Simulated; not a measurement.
# NbTeN: what the settings do to the optical spectrum, part 2 of 2

Settings are changed, step by step, from a base run on NbTeN.

DFT, PBE, plane-wave PAW, default files, scalar-relativistic, independent-particle optical response without local fields.

So far. Step 4 (Functional r2SCAN): The strongest peak goes from 3.19 to 3.50 eV, at 1.8 times the base run's time. Step 5 (Line width, 0.3 eV): The strongest peak goes from 3.19 to 3.04 eV, at about the same cost.

### 7. Spin-orbit coupling

Spin-orbit coupling splits p, d and f bands, most on heavy atoms, and doubles the states to solve for.

This step: DFT, PBE, plane-wave PAW, default files, with spin-orbit coupling, independent-particle optical response without local fields.

File input.yaml:

```yaml
crystal:
  lattice:
    - [3.5735777235, 0.0, 0.0]
    - [0.0, 3.5735777235, 0.0]
    - [0.0, 0.0, 20.73]
  atoms:
    - { symbol: Te, position: [0.0, 0.0, 0.3617356687] }
    - { symbol: Te, position: [0.5, 0.5, 0.6382643313] }
    - { symbol: Nb, position: [0.5, 0.5, 0.4485099637] }
    - { symbol: Nb, position: [0.0, 0.0, 0.5514900363] }
    - { symbol: "N", position: [0.5, 0.0, 0.5] }
    - { symbol: "N", position: [0.0, 0.5, 0.5] }
kpoints:
  mp_grid: { grid: [10, 10, 1] }
scf:
  occupations: { method: fermi_dirac, width: 0.1 }
hamiltonian:
  xc: pbe
  pseudopotentials: { kind: paw_fr }
magnetization:
  noncollinear: true
  spin_orbit: true
output:
  optics:
    e_range: [0, 12]
    de: 0.05
    sigma: 0.05
    drude_damping: 0.05
    nscf_kmesh: { grid: [14, 14, 1] }
    bands: { spectra_wanted_up_to: 12 }
```

On the command line:

```bash
> dft run input.yaml --threads 4 --pin off --max-ram 8192MiB --backend cpu --events-out ev --progress --plain --runs-dir out
```

Numbers of over 12 decimals in the logs are rounded to 6 here.

The program printed:

```text
[...]
Crystal: 6 atoms, lattice volume = 264.732 Å³
Basis set: ecut = 420 eV, 5137 PW (Γ)
Bands: 82, of which v1, the nominal top of the filled ones, is band 68 counted from 1 (67 counted from 0)
[...]
k-points: 21 of 100
[...]
SCF 1 converged in 15 iterations: F = -23843.367112 eV  dr2 = 1.40e-12
[...]
SCF converged after 15 iterations
Magnetization: |M| = 0.0000 μB,  M = (+0.0000, +0.0000, +0.0000) μB
[...]
Free energy (F): -23843.367112 eV
[...]
Fermi energy:    2.467809 eV
[...]
(head of the table of spectra)
# intraband_term = drude
# n_periodic_directions = 2
[...]
# eps1_interband_at_0_completed(xx yy zz) = 114.143477 114.143477 9.756227
# k_sum = mesh_cells
# eps2_relative_error = 0.0029
# drude_weight_relative_error = 0.0065
# eps1_interband_at_0_relative_error = 0.0047
# f_sum_interband_n_eff(xx yy zz) = 41.073468 41.073468 41.225467
# f_sum_interband_n_eff_momentum_only(xx yy zz) = 34.562776 34.562776 34.733107
# fermi_ev = 2.478709
# fermi_mp_grid = 14 14 1
# fermi_mp_shift = 0 0 0
# occupation_method = fermi_dirac
# smearing_width_ev = 1e-1
# drude_damping_ev = 5e-2
[...]
# drude_plasma_energy_ev(xx yy zz) = 2.279203 2.279203 0.000000
# f_sum_intraband_n_eff(xx yy zz) = 0.997372 0.997372 0.000000
# f_sum_n_eff(xx yy zz) = 42.070840 42.070840 41.225467 of n_electrons = 68.000000
```

Wall time 8.5 min (4 threads of Intel Xeon Platinum 8488C (Sapphire Rapids), shared host); peak memory 4.8 GiB; 28 min of CPU time.

This step gave:

- strongest absorbance peak: 2.911 eV
- peak absorbance: 24.59 %
- bands summed: 189
- spectra valid up to: 19.30 eV
- program's estimate of the k-sum error in Im epsilon: 0.29 %
- electrons in the f-sum: 42.07

The absorbance of the free sheet has structure finer than the step of the table below, so its rows give means over 0.25 eV, whole bins alone (the curve runs from 0.3 to 12 eV). Peaks (eV: height): base run 0.500: 7.95, 2.550: 22.5, 3.200: 26.2, 4.350: 21.1, 5.350: 18.2, 7.300: 17.6, 8.100: 21.4; spin-orbit coupling 2.500: 21.3, 2.900: 24.5, 3.150: 24.0, 4.300: 20.8, 6.700: 17.7, 7.300: 17.3, 8.050: 21.5.

The runs together. Table of absorbance of the free sheet by photon energy; means over each step:

```csv
photon energy (eV),base run (%),spin-orbit coupling (%)
0.50,7.08,6.91
0.75,5.09,5.96
1.00,4.70,5.37
1.25,8.68,9.79
1.50,8.48,7.84
1.75,9.13,8.87
2.00,13.1,13.3
2.25,16.5,15.6
2.50,20.6,20.4
2.75,20.5,20.8
3.00,23.7,23.0
3.25,22.3,21.7
3.50,17.0,16.9
3.75,16.7,16.7
4.00,19.0,18.9
4.25,20.4,20.4
4.50,17.9,18.5
4.75,16.8,16.9
5.00,15.5,15.6
5.25,17.1,15.6
5.50,13.8,14.4
5.75,12.9,12.8
6.00,13.8,13.9
6.25,12.6,12.5
6.50,14.3,14.0
6.75,15.0,15.7
7.00,14.1,14.3
7.25,16.4,16.1
7.50,14.8,15.6
7.75,19.2,18.4
8.00,20.6,20.2
8.25,20.2,20.4
8.50,19.5,19.6
8.75,16.7,16.8
9.00,14.7,14.6
9.25,13.8,13.7
9.50,12.6,12.7
9.75,11.1,11.5
10.00,10.3,10.4
10.25,9.27,9.11
10.50,8.21,8.12
10.75,7.53,7.64
11.00,6.04,6.06
11.25,5.51,5.57
11.50,5.33,5.54
11.75,5.77,5.83
```

The strongest peak goes from 3.19 to 2.91 eV, at 13 times the base run's time.

### 8. Coarser mesh, 8×8×1

A change of the response mesh tests the sum over the zone.

This step: DFT, PBE, plane-wave PAW, default files, scalar-relativistic, independent-particle optical response without local fields.

Edit input.yaml of step 7 so:

```diff
@@ -18,6 +18,3 @@
   xc: pbe
-  pseudopotentials: { kind: paw_fr }
-magnetization:
-  noncollinear: true
-  spin_orbit: true
+  pseudopotentials: { kind: paw }
 output:
@@ -28,3 +25,3 @@
     drude_damping: 0.05
-    nscf_kmesh: { grid: [14, 14, 1] }
+    nscf_kmesh: { grid: [8, 8, 1] }
     bands: { spectra_wanted_up_to: 12 }
```

The program printed:

```text
[...]
Crystal: 6 atoms, lattice volume = 264.732 Å³
Basis set: ecut = 420 eV, 5137 PW (Γ)
Bands: 41, of which v1, the nominal top of the filled ones, is band 34 counted from 1 (33 counted from 0)
[...]
k-points: 21 of 100
[...]
SCF 1 converged in 10 iterations: F = -23835.919928 eV  dr2 = 7.65e-12
[...]
SCF converged after 10 iterations
Free energy (F): -23835.919928 eV
[...]
Fermi energy:    2.440431 eV
[...]
(head of the table of spectra)
# intraband_term = drude
# n_periodic_directions = 2
[...]
# eps1_interband_at_0_completed(xx yy zz) = 70.046640 70.046640 10.232947
# k_sum = mesh_cells
# eps2_relative_error = 0.0032
# drude_weight_relative_error = 0.0090
# eps1_interband_at_0_relative_error = 0.0116
# f_sum_interband_n_eff(xx yy zz) = 41.135856 41.135856 41.347228
# f_sum_interband_n_eff_momentum_only(xx yy zz) = 34.565199 34.565199 34.806170
# fermi_ev = 2.454879
# fermi_mp_grid = 8 8 1
# fermi_mp_shift = 0 0 0
# occupation_method = fermi_dirac
# smearing_width_ev = 1e-1
# drude_damping_ev = 5e-2
[...]
# drude_plasma_energy_ev(xx yy zz) = 2.361296 2.361296 0.000000
# f_sum_intraband_n_eff(xx yy zz) = 1.070514 1.070514 0.000000
# f_sum_n_eff(xx yy zz) = 42.206370 42.206370 41.347228 of n_electrons = 68.000000
```

Elapsed: 22 s, on 4 threads; peak memory 1.6 GiB; 83 s of CPU time.

Read-outs, printed or worked out from the files:

| Property | Result |
| --- | --- |
| strongest absorbance peak | 3.187 eV |
| peak absorbance | 26.30 % |
| bands summed | 95 |
| spectra valid up to | 19.17 eV |
| program's estimate of the k-sum error in Im epsilon | 0.32 % |
| electrons in the f-sum | 42.21 |

The absorbance of the free sheet has structure finer than the step of the table below, so its rows give means over 0.5 eV, whole bins alone (the curve runs from 0.3 to 12 eV). Peaks (eV: height): base run 0.50: 7.95, 2.55: 22.5, 3.20: 26.2, 4.35: 21.1, 5.35: 18.2, 7.30: 17.6, 8.10: 21.4; coarser mesh, 8×8×1 0.50: 7.98, 2.55: 22.5, 3.20: 26.2, 4.35: 21.1, 5.35: 18.2, 7.30: 17.6, 8.10: 21.4.

The runs together. Absorbance of the free sheet against photon energy; means over each step:

```
photon energy (eV)  base run (%)  coarser mesh, 8×8×1 (%)
               1.0          5.38                     5.38
               1.5          8.86                     8.86
               2.0          12.9                     12.9
               2.5          19.6                     19.6
               3.0          23.5                     23.5
               3.5          17.6                     17.6
               4.0          18.6                     18.6
               4.5          18.4                     18.4
               5.0          16.1                     16.1
               5.5          14.4                     14.4
               6.0          13.5                     13.5
               6.5          14.2                     14.2
               7.0          14.5                     14.5
               7.5          16.4                     16.4
               8.0          20.3                     20.3
               8.5          19.1                     19.1
               9.0          14.8                     14.8
               9.5          12.6                     12.6
              10.0          10.3                     10.2
              10.5          8.39                     8.39
              11.0          6.25                     6.25
              11.5          5.40                     5.40
```

The strongest peak stays at 3.19 eV, in 57 % of the base run's time.

### 9. Runs side by side

Missteps, static runs and runs along another axis are left out of this table.

Times are for 4 threads of Intel Xeon Platinum 8488C (Sapphire Rapids), shared host. Results by setting:

```csv
no.,run,strongest absorbance peak (eV),time,memory (GiB)
1,spectrum,3.188,39 s,1.7
2,functional r2SCAN,3.498,70 s,2.3
3,"line width, 0.3 eV",3.044,41 s,1.7
4,spin-orbit coupling,2.911,8.5 min,4.8
5,"coarser mesh, 8×8×1",3.187,22 s,1.6
```

### 10. Summary of results

* strongest absorbance peak: 3.19 eV
* peak absorbance: 26.3 %

What this shows: In the base run the highest peak of the absorbance, the carriers’ rise at the lowest energies apart, is 26.3 % of normally incident light, at 3.19 eV (E ∥ x, up to 12 eV). The carriers' damping of 0.05 eV is typed, not computed; it shapes the response at the lowest energies. Spin-orbit coupling is left out of the base run although heavy atoms are present. In the base run the cell is 20.7 Å high, and the in-plane polarisability is (ε − 1) times that height over 4π; a run in another cell uses its own height. The Fermi-Dirac width of 0.1 eV acts as an electron temperature of 1200 K in the carriers' term.

[Logs are printed without paths, hosts, clocks, repeated set-up lines and the standing remarks that a program may print on its own settings, such as how far it seeks lower states.]

[Hosts, paths, dates, database ids (printed as entryN), source tags and the programs' standing remarks are cut or masked in the printed files.]
